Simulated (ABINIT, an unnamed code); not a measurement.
An input for the unnamed code (AlP (F-43m)):

```yaml
crystal:
  lattice:
    - [0.0, 2.736483713, 2.736483713]
    - [2.736483713, 0.0, 2.736483713]
    - [2.736483713, 2.736483713, 0.0]
  atoms:
    - { symbol: Al, position: [0.0, 0.0, 0.0] }
    - { symbol: P, position: [0.75, 0.75, 0.75] }
kpoints:
  mp_grid: { grid: [6, 6, 6] }
hamiltonian:
  xc: pbe
scf:
  occupations: { method: fixed }
gw:
  n_empty_bands: 303
  ecut_chi: 283.0
  qp_bands: [v2, c2]
  qp_kpoints: [[0.0, 0.0, 0.0], [0.5, 0.5, 0.0]]
  screening: { model: contour_deformation }
```

```sh
dft run input.yaml --threads 8 --pin off --max-ram 14745MiB --backend cpu --events-out ev --progress --plain --runs-dir out
```

Q: Estimate wall time and host memory on 8 threads of Arm Neoverse V2, shared host.

It took 96 s; on shared hardware allow 48 s to 3.2 min. Peak host memory was 1.1 GiB. The sizes that set the cost: 821 plane waves a state, 16 irreducible k points, 459 plane waves in the screening and 6 SCF cycles.

The screening grows as filled bands × empty bands × pairs of k points, times the square of the screening basis for the matrix.

[Paths, hosts, dates, memory and timing lines, banners, echoed tables and standing remarks are left out of the program output.]

[Logs are printed without paths, hosts, clocks, repeated set-up lines and the standing remarks that a program may print on its own settings, such as how far it seeks lower states.]

[Runs of the session that timed out or met a known fault of the program may be left out.]

[Hosts, paths, dates, database ids (printed as entryN), source tags and the programs' standing remarks are cut or masked in the printed files.]

[G0W0 gaps are taken among the corrected bands and points alone; a level outside them can change the order at an edge.]

[Where the unnamed code stands beside ABINIT at settings called matched, ABINIT's density can come from a denser mesh and the files from another edition; pairs whose starting gaps differed by over 0.03 eV were left out, so agreement reads better than it is.]
